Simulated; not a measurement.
# CaSe (Fm-3m): from the cell to its phonons, part 2 of 2

Aim: the vibrations of CaSe (Fm-3m), their spectra, and whether the structure is stable.

DFT PBE, scalar-relativistic, plane waves, PAW.

So far. Step 3 (Tight relaxation): The forces vanish by symmetry and the pressure is 0.005 GPa, within the tolerances set. The cell now holds 26.44 Å³/atom. The relaxed cell has a = 5.958 Å (conventional setting).

The database entry behind the starting cell differs from later determinations by our own check (0.1 to 0.3 % short, probably kX units), so it need not match the best structure at ambient conditions.

**4. Modes at Γ**

The zone centre is the only wavevector solved here; it holds the modes that light can see, as far as symmetry allows. The response to a homogeneous field gives the Born charges and the dielectric tensor.

File input.yaml:

```yaml
crystal:
  lattice:
    - [0.0, 2.9789659855, 2.9789659855]
    - [2.9789659855, 0.0, 2.9789659855]
    - [2.9789659855, 2.9789659855, 0.0]
  atoms:
    - { symbol: Ca, position: [0.0, 0.0, 0.0] }
    - { symbol: Se, position: [0.5, 0.5, 0.5] }
kpoints:
  mp_grid: { grid: [8, 8, 8] }
hamiltonian:
  xc: pbe
scf:
  occupations: { method: fixed }
output:
  eigenvalues: true
phonons:
  method: dfpt
  dielectric: true
  rigid_motions: translations
```

Launch:

```bash
$ dft run input.yaml --threads 4 --pin off --max-ram 7168MiB --backend cpu --events-out ev --progress --plain --runs-dir out
```

Numbers of over 12 decimals in the logs are rounded to 6 here.

The program printed:

```text
[...]
Crystal: 2 atoms, lattice volume = 52.872 Å³
Basis set: ecut = 420 eV, 1037 PW (Γ), exchange–correlation on 60×60×60 points (8 copies of the dense FFT grid, shifted against one another)
Bands: 17, of which v1, the nominal top of the filled ones, is band 13 counted from 1 (12 counted from 0)
Symmetry: 48 space group operations
k-points: 59 of 512 (irreducible under 8 space group operations, time reversal used)
[...]
SCF iter   1: F=—  HF=-7290.003169 eV  |F-HF|=—  |Δ(HF+E_count)|=         —  Δρ=5.55e-4  dr2=1.75e-4  ethr=1.77e-3  ⟨swp⟩=4.1  Hψ=4842  notcnv=0  defer=25
[...]
SCF iter   8: F=-7290.003036 eV  HF=-7290.003036 eV  |F-HF|=5.55e-11  |Δ(HF+E_count)|=  1.41e-10  Δρ=2.24e-7  dr2=5.54e-11  ethr=1.00e-12  ⟨swp⟩=7.8  Hψ=5921  notcnv=0
SCF 1 converged in 8 iterations: F = -7290.003036 eV  dr2 = 5.54e-11
[...]
DFPT response loops at Γ: preconditioner auto → none (the input reference at scf.mixing.eps_inf says where Resta's filter doesn't serve); β = 0.50; Broyden in place of MSR1
── the response to a field inside a basis, on 8×8×8 k-points: an SCF that follows is theirs, and a resumed run solves both again ──
Bands: 14, of which v1, the nominal top of the filled ones, is band 13 counted from 1 (12 counted from 0)
k-points: 60 of 512 (irreducible under 12 space group operations)
[...]
Eigensolver: Dense (60 Hₖ)
SCF iter   1: F=—  HF=-7290.000036 eV  |F-HF|=—  |Δ(HF+E_count)|=         —  Δρ=8.09e-5  dr2=7.39e-7  ethr=1.00e-1
[...]
SCF iter   3: F=-7290.000039 eV  HF=-7290.000039 eV  |F-HF|=5.56e-8  |Δ(HF+E_count)|=   8.44e-7  Δρ=1.19e-5  dr2=3.70e-8  ethr=7.83e-10
SCF 1 converged in 3 iterations: F = -7290.000039 eV  dr2 = 3.70e-8
[...]
SCF converged after 8 iterations
Free energy (F): -7290.003036 eV
[...]
Internal energy: -7290.003036 eV  (E = F + TS)
E sigma→0 (E₀):  -7290.003036 eV
Fermi energy:    6.830703 eV
[...]
--- Band table (eV; the first three rows and the last of 59) ---
  k-point 0: bands = [... 9 lower, -4.8930, 6.8307, 6.8307, 6.8307, 10.0626, 10.5482, 10.5482, 10.5482]
  k-point 1: bands = [... 9 lower, -4.8058, 6.0814, 6.6029, 6.6029, 10.4119, 10.7529, 10.7529, 11.0667]
  k-point 2: bands = [... 9 lower, -4.5847, 4.8773, 6.1620, 6.1620, 10.5422, 11.2532, 11.2532, 12.4398]
  k-point 58: bands = [... 9 lower, -4.2590, 4.9013, 4.9013, 5.2077, 11.2148, 11.2148, 12.0196, 12.4833]
--- Phonons (Γ-DFPT): 2 representative perturbations + reference, on 59 of 512 k-points (Σ response iterations 6) ---
  k mesh reduced under 8 symmetry operations, with k and −k counted as one. Each operation leaves every solved perturbation unchanged. A smaller set is not considered because the run solves the response to a homogeneous field
  ASR residual: 1.354e-4 → 0.000e0 eV/Å²; symmetrization residual: 5.182e-6 eV/Å²
  ASR residual per site (eV/Å²): 1.33e-4 1.35e-4
  Γ frequencies (cm⁻¹): 0.00 0.00 0.00 169.19 169.19 169.19
  ε∞ (high-frequency dielectric tensor):
        5.623743     0.000000     0.000000
        0.000000     5.623743     0.000000
        0.000000     0.000000     5.623743
  ε⁰ (static dielectric tensor: ions relaxed, cell fixed):
       12.539766    -0.000000     0.000000
       -0.000000    12.539766    -0.000000
        0.000000    -0.000000    12.539766
  ε⁰ − ε∞ (ionic part):
        6.916023    -0.000000     0.000000
       -0.000000     6.916023    -0.000000
        0.000000    -0.000000     6.916023
  softest optical mode at Γ: 169.19 cm⁻¹; the repairs (sum rule, projections) moved no ω² at Γ by more than (1.06 cm⁻¹)²
  Born effective charges Z* (e; rows j = field, columns β = displacement):
    site 0:
         2.37812   -0.00000   -0.00000
        -0.00000    2.37812    0.00000
         0.00000    0.00000    2.37812
    site 1:
        -2.37812    0.00000    0.00000
         0.00000   -2.37812   -0.00000
        -0.00000   -0.00000   -2.37812
  Z* charge neutrality: 5.546e-4 e pre-enforcement
  solved inside a basis spanned on kpoints, on 8×8×8 k-points, its susceptibility summed on 12×12×12: ε∞ is read to err by 1.5e-2, Z* by 1.7e-2 e (field_mesh: kpoints solves on kpoints); Z* is corrected for what the basis lacks
  optical modes at Γ without the LO–TO term, one row a degenerate level:
      ω (cm⁻¹)  modes    IR ((D/Å)²/amu)
        169.19      3            14.7232
  optical modes at Γ + LO–TO along q̂ = [1.0000, 0.0000, 0.0000]:
      ω (cm⁻¹)  modes    IR ((D/Å)²/amu)
        169.19      2             9.8155
        252.65      1             4.9077
  optical modes at Γ + LO–TO along q̂ = [0.0000, 1.0000, 0.0000]:
      ω (cm⁻¹)  modes    IR ((D/Å)²/amu)
        169.19      2             9.8155
        252.65      1             4.9077
  optical modes at Γ + LO–TO along q̂ = [0.0000, 0.0000, 1.0000]:
      ω (cm⁻¹)  modes    IR ((D/Å)²/amu)
        169.19      2             9.8155
        252.65      1             4.9077
```

Wall time 13 s (4 threads of Arm Neoverse V2, shared host); peak memory 0.54 GiB.

Numbers from this step:

```yaml
sum_rule_residual_before_enforcement: 1.35e-4 eV/Å²
miss_of_the_charge_sum_rule: 5.55e-4 e
estimated_error_of_the_dielectric_tensor: 0.01453
estimated_error_of_the_born_charges: 0.01713 e
point_group: m-3m
highest_optical_mode_at_the_zone_centre_no_lo_to_term: 169.2 cm⁻¹
lowest_optical_zone_centre_mode: 169.2 cm⁻¹
mean_high_frequency_dielectric_constant: 5.624
largest_born_charge_third_of_the_trace: 2.378 e
mean_static_dielectric_constant: 12.54
top_of_the_zone_centre_spectrum_with_the_field: 252.7 cm⁻¹
```

Without the LO-TO term. Patterns of degenerate modes are one choice out of their space. The modes at Γ (shares of kinetic energy by element, %):

| mode | frequency (cm⁻¹) | symmetry | Ca % | Se % |
| --- | --- | --- | --- | --- |
| 1 | 0.0 | acoustic | 34 | 66 |
| 2 | 0.0 | acoustic | 34 | 66 |
| 3 | 0.0 | acoustic | 34 | 66 |
| 4 | 169.2 | T1u | 66 | 34 |
| 5 | 169.2 | T1u | 66 | 34 |
| 6 | 169.2 | T1u | 66 | 34 |

Displacements in mode 5 (169.2 cm⁻¹), the largest set to 1:
```
Ca1  1.00  0.00  0.00
Se2 -0.51  0.00  0.00
```

Optical modes at the zone centre, without and with the macroscopic field of the longitudinal modes; each column is sorted by frequency, so a row need not hold one and the same mode. Modes with and without the field, by row:

| rank among optical modes | no field (cm⁻¹) | q along (1, 0, 0) (cm⁻¹) |
| --- | --- | --- |
| 1 | 169.2 | 169.2 |
| 2 | 169.2 | 169.2 |
| 3 | 169.2 | 252.7 |

Born charge (rows field, columns displacement) (e), principal values of the symmetric part by kind of site:

| atom | atoms with these values | low | middle | high | mean |
| --- | --- | --- | --- | --- | --- |
| Ca1 | 1 | 2.38 | 2.38 | 2.38 | 2.38 |
| Se2 | 1 | -2.38 | -2.38 | -2.38 | -2.38 |

In full for Ca1:

```
2.38 0.00 0.00
0.00 2.38 0.00
0.00 0.00 2.38
```

High-frequency dielectric tensor:

```
5.62 0.00 0.00
0.00 5.62 0.00
0.00 0.00 5.62
```

Static dielectric tensor (ions relaxed, fixed cell):

```
12.54  0.00  0.00
 0.00 12.54  0.00
 0.00  0.00 12.54
```

Transverse modes. Infrared lines, with heights relative to the strongest:

| position (cm⁻¹) | label | relative intensity |
| --- | --- | --- |
| 169 | T1u | 100 |

Before it was imposed, the acoustic sum rule was missed by 1.4e-4 eV/Å² and the charge sum rule by 5.5e-4 e. Small misses are needed for a sound result but don't prove that mesh and cutoff are converged. The lowest optical mode is real, 169 cm⁻¹.

**5. What came out**

| Quantity | Value |
| --- | --- |
| space group after relaxation (within 0.01 Å) | Fm-3m |
| volume per atom | 26.4 Å³ |
| gap on the k-mesh | 2.08 eV |
| highest optical mode at the zone centre (no LO-TO term) | 169 cm⁻¹ |
| top of the zone-centre spectrum with the field | 253 cm⁻¹ |
| lowest optical zone-centre mode | 169 cm⁻¹ |
| mean high-frequency dielectric constant | 5.62 |
| mean static dielectric constant | 12.5 |
| largest Born charge (third of the trace) | 2.38 e |
| imaginary modes at Γ (the only wavevector solved) | none |

What this shows: The structure is stable against zone-centre distortions, since no mode there is imaginary; other wavevectors were not solved, so zone-boundary instabilities are untested. Without the field, the optical modes at Γ form one degenerate level at 169 cm⁻¹. No dispersion was computed. The highest mode in this list at Γ, 169.2 cm⁻¹, has its largest share on Ca (66 % of the kinetic energy). With the macroscopic field of the longitudinal modes the top of the zone-centre spectrum lies at 253 cm⁻¹, against 169 cm⁻¹ without it. Lattice motion raises the mean dielectric constant from 5.624 to 12.54. The strongest infrared line is at 169 cm⁻¹. These are harmonic frequencies at zero temperature: anharmonic shifts, linewidths and thermal expansion are left out.

[Logs are printed without paths, hosts, clocks, repeated set-up lines and the standing remarks that a program may print on its own settings, such as how far it seeks lower states.]

[Hosts, paths, dates, database ids (printed as entryN), source tags and the programs' standing remarks are cut or masked in the printed files.]
